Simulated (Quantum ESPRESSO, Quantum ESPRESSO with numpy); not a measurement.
**Na2S: polar coupling, polarons and model mobilities**

Aim: how strongly do carriers in Na2S couple to the lattice, and what mobility can be expected?

Program: Quantum ESPRESSO 7.5. Level of theory: DFT PBEsol, scalar-relativistic, plane waves, PseudoDojo norm-conserving pseudopotentials. Results are calculated unless marked as measured.

Report form: the programs' logs are mostly left out.

The database entry behind the starting cell differs from later determinations by our own check (about 0.15 % long), so it need not match the best structure at ambient conditions.

### 1. Starting point

It takes space group Fm-3m (No. 225, cubic). The conventional cell has a = 6.547 Å, b = 6.547 Å, c = 6.547 Å, α = 90.00°, β = 90.00°, γ = 90.00°. Nearest to Na lie 4 S at 2.83 Å. S has 8 Na at 2.83 Å nearest. Farther neighbours and most contacts between anions are not listed.

### 2. Ground state

The self-consistent density of the unstrained cell, on which its band runs build.

File scf.in:

```
&control
   calculation = 'scf'
   prefix = 'x'
   outdir = './tmp'
   pseudo_dir = './pseudo'
   tprnfor = .true.
   tstress = .true.
/
&system
   ibrav = 0
   nat = 3
   ntyp = 2
   ecutwfc = 88.0
   occupations = 'fixed'
   nbnd = 14
/
&electrons
   conv_thr = 1.0d-12
   mixing_beta = 0.7
   electron_maxstep = 100
/
ATOMIC_SPECIES
 Na     22.9898  Na.upf
 S      32.0600  S.upf
CELL_PARAMETERS angstrom
     0.000000000    3.273500000    3.273500000
     3.273500000    0.000000000    3.273500000
     3.273500000    3.273500000    0.000000000
ATOMIC_POSITIONS crystal
 Na     0.250000000   0.250000000   0.250000000
 Na     0.750000000   0.750000000   0.750000000
 S      0.000000000   0.000000000   0.000000000
K_POINTS automatic
 8 8 8 0 0 0
```

The run is started by

```sh
OMP_NUM_THREADS=1 mpirun -n 4 pw.x -nk 4 -in scf.in > scf.out
```

The job ended after 20 s (4 MPI ranks of Intel Xeon Platinum 8559C (Emerald Rapids), shared host; peak memory 0.11 GiB; 78 s of CPU time).

Numbers from this step:

| Quantity | Value |
| --- | --- |
| free energy | -2786.4181 eV |
| energy per atom | -928.8060 eV |
| volume per atom | 23.39 Å³ |
| pressure | -0.5660 GPa |
| gap on the ground-state mesh | 2.358 eV |

At this level the gap is 2.36 eV on the k-mesh of the self-consistent run, which can miss the band edges.

### 3. Effective masses

Central differences along 13 directions give the curvature at each extremum. Two step lengths are used, which the caption names.

File bands.in:

```
&control
  verbosity = 'high'
   calculation = 'bands'
   prefix = 'x'
   outdir = './tmp'
   pseudo_dir = './pseudo'
/
&system
  nbnd = 21
   ibrav = 0
   nat = 3
   ntyp = 2
   ecutwfc = 88.0
   occupations = 'fixed'
/
&electrons
  diago_full_acc = .true.
  diago_thr_init = 1.0d-9
   conv_thr = 1.0d-12
   mixing_beta = 0.7
   electron_maxstep = 100
/
ATOMIC_SPECIES
 Na     22.9898  Na.upf
 S      32.0600  S.upf
CELL_PARAMETERS angstrom
     0.000000000    3.273500000    3.273500000
     3.273500000    0.000000000    3.273500000
     3.273500000    3.273500000    0.000000000
ATOMIC_POSITIONS crystal
 Na     0.250000000   0.250000000   0.250000000
 Na     0.750000000   0.750000000   0.750000000
 S      0.000000000   0.000000000   0.000000000
K_POINTS crystal
 106
   0.000000000  0.000000000  0.000000000 1
   0.000000000  0.004167950  0.004167950 1
   0.004167950  0.000000000  0.004167950 1
   0.004167950  0.004167950  0.000000000 1
   0.002947185  0.002947185  0.005894371 1
  -0.002947185  0.002947185  0.000000000 1
   0.002947185  0.005894371  0.002947185 1
  -0.002947185  0.000000000  0.002947185 1
      [... 98 more points cut here ...]
```

The run is started by

```sh
OMP_NUM_THREADS=1 mpirun -n 4 pw.x -nk 4 -in bands.in > bands.out
```

The job ended after 23 s (4 MPI ranks; peak memory 0.08 GiB).

This step gave:

- gap: 2.358 eV
- least direct gap at the extrema: 2.358 eV

Principal masses from central differences at 0.008 and 0.03 1/Å; none where several bands meet, where no mass tensor could be fitted or where the gap at the point is too small for a parabola; 0.04 and 0.08 1/Å away from Γ, extrapolated to zero step, since the plane-wave count jumps with k. Band extrema:

```csv
band,point,k1,k2,k3,valleys in the zone,degeneracy,E - E_VBM (eV),direct gap there (eV),m1 (m_e),m2 (m_e),m3 (m_e),DOS mass of one valley (m_e),conductivity mass (m_e),non-parabolicity (1/eV)
conduction,Γ,0,0,0,1,1,2.358,2.358,0.278,0.278,0.278,0.278,0.278,-
valence,Γ,0,0,0,1,3,0,2.358,-,-,-,-,-,-
```

The refined gap is 2.358 eV, within a few meV of the value on the ground-state mesh. The valence top is threefold here, which spin–orbit coupling would split.

### 4. Deformation potentials

Levels of different cells share no zero. Differences between bands need none; single edges are taken against the potential at the nuclei and a deep semicore band.

This step: DFT PBEsol, scalar-relativistic, plane waves, PseudoDojo norm-conserving pseudopotentials (Quantum ESPRESSO with numpy post-processing).

This step gave:

```
bulk modulus                            : 27.1 GPa
conduction volume potential             : -0.925 eV, from the deepest semicore band
valence volume potential                : 2.212 eV, from the deepest semicore band
C11                                     : 52.8 GPa
C12                                     : 14.1 GPa
C44                                     : 16.8 GPa
shear deformation potential b           : -0.598 eV (Bir-Pikus, valence band at Γ)
shear deformation potential d           : -1.467 eV (Bir-Pikus, valence band at Γ)
effective acoustic potentials           : 0.92, 3 eV, electrons and holes, as the scattering model takes them: the volume part, with a shear part where a uniaxial potential or b and d were obtained; below cubic symmetry the r.m.s. over the strain directions that were run, each counted once
volume deformation potential of the gap : -3.137 eV, dE_gap/dlnV
pressure coefficient of the gap         : 115.8 meV/GPa
```

Central differences at +-0.01; hydro per unit volume strain; trig: xy = yz = xz; mean over a degenerate set; potential at the nuclei: smooth potential under a Gaussian of 0.2 Å, mean over atoms; neither reference gives absolute potentials. Deformation, by row:

```csv
strain,band,point,kx (Å⁻¹),ky (Å⁻¹),kz (Å⁻¹),"dE/d(strain), from the electrostatic potential at the nuclei (eV)",the same from the deepest semicore band (eV),lowest branch less the mean (eV),highest branch less the mean (eV)
hydro,conduction,Γ,0,0,0,-1.286,-0.925,-,-
hydro,valence,Γ,0,0,0,1.851,2.212,0,0
zz,conduction,Γ,0,0,0,-1.285,-0.923,-,-
zz,valence,Γ,0,0,0,1.85,2.212,-1.196,0.598
trig,conduction,Γ,0,0,0,-0.025,-0.03,-,-
trig,valence,Γ,0,0,0,-0.024,-0.029,-5.083,2.541
```

One per cent more volume, by uniform scaling, moves the gap of 2.36 eV by -31 meV.

### 5. Linear response at Γ

The response to fields and displacements at Γ gives ε∞, the Born charges and the optical modes.

This step: DFT PBEsol, scalar-relativistic, plane waves, PseudoDojo norm-conserving pseudopotentials (Quantum ESPRESSO 7.5).

File ph.in:

```
phonons
&inputph
   prefix = 'x'
   outdir = './tmp'
   fildyn = 'g.dyn'
   tr2_ph = 1.0d-16
   epsil = .true.
/
0.000000000 0.000000000 0.000000000
```

scf.in is that of step 2.

The run is started by

```sh
OMP_NUM_THREADS=1 mpirun -n 4 ph.x -nk 4 -in ph.in > ph.out
```

Run time: 6 min. Hardware: 4 MPI ranks; peak memory 0.26 GiB; 24 min of CPU time.

ε∞:

```
3.57 0.00 0.00
0.00 3.57 0.00
0.00 0.00 3.57
```

Born charge (rows field, columns displacement), before the sum rule (e), principal values of the symmetric part by kind of site:

```csv
atom,atoms with these values,low,middle,high,mean
Na1,2,0.97,0.97,0.97,0.97
S3,1,-1.93,-1.93,-1.93,-1.93
```

In full for Na1:

```
0.97 0.00 0.00
0.00 0.97 0.00
0.00 0.00 0.97
```

Normalised displacements of the dynamical-matrix file; no sum rule. Modes at Γ, with each element's share of the kinetic energy (negative means imaginary):

```csv
mode,frequency (cm⁻¹),symmetry,Na %,S %
1,-35.4,T_1u G_15 G_4- I,61,39
2,-35.4,T_1u G_15 G_4- I,61,39
3,-35.4,T_1u G_15 G_4- I,61,39
4,178.0,T_2g G_25' G_5+ R,100,0
5,178.0,T_2g G_25' G_5+ R,100,0
6,178.0,T_2g G_25' G_5+ R,100,0
7,194.5,T_1u G_15 G_4- I,39,61
8,194.5,T_1u G_15 G_4- I,39,61
9,194.5,T_1u G_15 G_4- I,39,61
```

Displacements in mode 2 (-35.4 cm⁻¹), the largest set to 1:
```
Na1 -1.00  0.21  0.76
Na2 -1.00  0.21  0.76
S3  -0.95  0.20  0.72
```

Displacements in mode 7 (194.5 cm⁻¹), the largest set to 1:
```
Na1  0.10 -0.14 -0.66
Na2  0.10 -0.14 -0.66
S3  -0.16  0.21  1.00
```

The three lowest modes stand at up to 35 cm⁻¹ in size, where pure translations would give zero.

### 6. dynmat.x

The dynamical matrix is diagonalised with the sum rule, and the modes' dipoles give the ionic part of the static constant.

File dynmat.in:

```
&input
   fildyn = 'g.dyn'
   asr = 'simple'
   fileig = 'dynmat.eig'
   lperm = .true.
/
```

The run is started by

```sh
dynmat.x -in dynmat.in > dynmat.out
```

Elapsed: 0.57 s, on 1 thread; peak memory 0.26 GiB.

Unit eigenvectors of the mass-weighted matrix after the sum rule; no LO-TO term. Modes at Γ, with each element's share of the kinetic energy:

```csv
mode,frequency (cm⁻¹),symmetry,Na %,S %
1,0.0,T_1u G_15 G_4- I,59,41
2,0.0,T_1u G_15 G_4- I,59,41
3,0.0,T_1u G_15 G_4- I,59,41
4,183.7,T_2g G_25' G_5+ R,100,0
5,183.7,T_2g G_25' G_5+ R,100,0
6,183.7,T_2g G_25' G_5+ R,100,0
7,196.7,T_1u G_15 G_4- I,41,59
8,196.7,T_1u G_15 G_4- I,41,59
9,196.7,T_1u G_15 G_4- I,41,59
```

Displacements in mode 4 (183.7 cm⁻¹), the largest set to 1:
```
Na1  1.00  0.20  0.02
Na2 -1.00 -0.20 -0.02
S3   0.00  0.00  0.00
```

Displacements in mode 8 (196.7 cm⁻¹), the largest set to 1:
```
Na1  0.00  0.00 -0.70
Na2  0.00  0.00 -0.70
S3   0.00  0.00  1.00
```

Each mode apart, no LO-TO term. Infrared lines, with heights relative to the strongest:

```csv
position (cm⁻¹),lines merged,label,"IR intensity, relative"
184,3,T_2g G_25' G_5+ R,0.0
197,3,T_1u G_15 G_4- I,100
```

ε₀ (ions relaxed, fixed cell):

```
7.15 0.00 0.00
0.00 7.15 0.00
0.00 0.00 7.15
```

The highest mode in this list at Γ, 196.7 cm⁻¹, has its largest share on S (59 % of the kinetic energy). The strongest infrared line lies at 197 cm⁻¹ (T_1u G_15 G_4- I).

### 7. Zone-centre modes with the field of longitudinal waves

File dynmat.in:

```
&input
   fildyn = 'g.dyn'
   asr = 'simple'
   fileig = 'dynmat.eig'
   q(1) = 1.0
   q(2) = 0.0
   q(3) = 0.0
/
```

The run is started by

```sh
dynmat.x -in dynmat.in > dynmat.out
```

The job ended after 0.58 s (1 thread; peak memory 0.26 GiB).

### 8. Models fed with these numbers

The masses and dielectric data now enter closed formulas: Feynman's polaron for polar coupling, and, with the potentials and the stiffness, relaxation times for acoustic, polar and impurity scattering.

This step: DFT PBEsol, scalar-relativistic, plane waves, PseudoDojo norm-conserving pseudopotentials (Quantum ESPRESSO with numpy post-processing).

This step gave:

```
electron hydrogenic level : 74 meV, effective-mass donor or acceptor, conductivity mass and static constant
electron bohr radius      : 13.6 Å
```

Parabolic valleys; elastic rates added, polar scattering with in-scattering (Rode's ladder). Electrons at 300 K, model:

```csv
n = N_ionised (cm^-3),mobility (cm²/Vs),|S| (uV/K),conductivity (S/cm),power factor (uW/cm K²)
1.00e15,110,891,0.0177,0.014
1.00e16,108,694,0.174,0.0836
1.00e17,99.4,502,1.59,0.402
1.00e18,81.3,320,13,1.34
1.00e19,70.8,155,113,2.72
1.00e20,73,47,1170,2.57
```

Isotropic Froehlich model, one effective LO mode; binding, v, w, mass and radius near 0 K, while the mobility takes v and w at 300 K. Polarons, by row:

```csv
carrier,Froehlich alpha,alpha hw (meV),Feynman binding energy (meV),v,w,model mass v²/w² (band masses),radius (Å),Hellwarth mobility at 300 K (cm²/Vs)
electron,1.47,50.6,51.9,3.12,2.75,1.29,41.3,68.1
hole,6.43,222,254,5.14,1.7,9.14,3.68,0.422
```

300 K, model. Mobility, electron, mobility against carriers:

```csv
carriers (cm^-3),"mobility, electron, mobility (cm²/Vs)"
1.0e15,110
1.0e16,108
1.0e17,99.4
1.0e18,81.3
1.0e19,70.8
1.0e20,73
```

Models at n = N_ionised = 1e16 cm^-3; no intervalley or optical deformation scattering. Electron mobility against temperature; values in cm²/Vs:

```csv
temperature (K),Hellwarth polaron,acoustic,polar optical,impurity,total
100,519,4.6e5,2480,6870,1480
150,183,2.5e5,554,10700,476
200,111,1.6e5,248,14900,232
300,68.1,88800,111,24200,108
400,53.1,57700,75.8,34300,75
500,45.3,41300,61.1,45200,60.7
700,36.9,24900,47.8,69000,47.6
```

Models at n = N_ionised = 1e16 cm^-3; no intervalley or optical deformation scattering. Hole mobility, Hellwarth polaron against temperature:

```csv
temperature (K),"hole mobility, Hellwarth polaron (cm²/Vs)"
100,3.85
150,1.17
200,0.66
300,0.422
400,0.373
500,0.358
700,0.351
```

Formulas: α = (e²/4πε₀ħ)(1/ε∞ − 1/ε₀)√(m/2ħω) with the density-of-states mass of one valley; Feynman's variational v and w at temperature (Ōsaka), with Hellwarth's mobility on the conductivity mass; acoustic rate ∝ D² kT g(E)/C; Brooks–Herring impurities; elastic rates added at each energy, and the polar term solved with its in-scattering on Rode's ladder of energies E ± ħω; hydrogenic level 13.6 eV · m/ε₀² on the conductivity mass.

The models took:

| Item | Value |
| --- | --- |
| masses from | DFT PBEsol, scalar-relativistic, plane waves, PseudoDojo norm-conserving pseudopotentials  |
| coupling from | DFT PBEsol, scalar-relativistic, plane waves, PseudoDojo norm-conserving pseudopotentials  |
| ε∞ | 3.573  |
| ε static | 7.153  |
| LO energy | 34.51 meV, effective (Hellwarth-Biaggio B) |
| longitudinal modulus | 50.8 GPa |
| potential reference | deepest semicore band  |
| electron DOS mass | 0.278 m_e, one valley and band |
| electron conductivity mass | 0.278 m_e |
| electron valleys or bands | 1  |
| electron deformation potential | 0.92 eV (0.5 at least) |
| hole DOS mass | 5.34 m_e, one valley and band |
| hole conductivity mass | 2.65 m_e |
| hole valleys or bands | 3  |

### 9. Results

```yaml
electron_polaron: α = 1.47, binding 51.9 meV, Hellwarth mobility (polar modes) 68.1 cm²/Vs at 300 K
hole_polaron: α = 6.43, binding 254 meV, Hellwarth mobility (polar modes) 0.422 cm²/Vs at 300 K
electron_mobility_model_300_k_1e17_cm_minus3: 99.4 cm²/Vs
electron_hydrogenic_level: 74 meV, effective-mass donor or acceptor, conductivity mass and static constant
electron_bohr_radius: 13.6 Å
```

What this shows: The electron couples with intermediate strength. The hole couples strongly (α over 6): the continuum model fails near the lattice spacing, and a small polaron is likely. No relaxation-time mobility is given for the hole: its polar coupling is too strong for a scattering picture. The continuum model cannot tell whether a carrier traps itself on a few atoms, as holes do in many halides and oxides. The polaron radius of the hole lies under the size of the cell, where the continuum picture fails. Two models stand side by side: the polaron model dresses the carrier and counts polar modes alone, while the relaxation-time model keeps the bare mass and adds acoustic and impurity scattering, so their mobilities need not agree. Hellwarth's formula also reads low where kT is well under the phonon energy, by about 3kT/2ħω. For electrons at 300 K and 1e16 cm⁻³ the polar optical scattering limits the model's mobility. These are closed-form models on parabolic, isotropic bands, good for trends. They leave out intervalley, optical deformation and piezoelectric scattering, so where polar coupling is weak the mobilities can be several times too high, for holes up to ten times. Semilocal functionals usually give gaps that are too small, and light masses that are too light along with them. Without spin–orbit coupling the valence top is threefold; the coupling would split off one band and change the heavy-hole masses.

[Launcher and loader lines and one remark on files are left out of these logs.]

[Logs are printed without paths, hosts, clocks, repeated set-up lines and the standing remarks that a program may print on its own settings, such as how far it seeks lower states.]

[Hosts, paths, dates, database ids (printed as entryN), source tags and the programs' standing remarks are cut or masked in the printed files.]
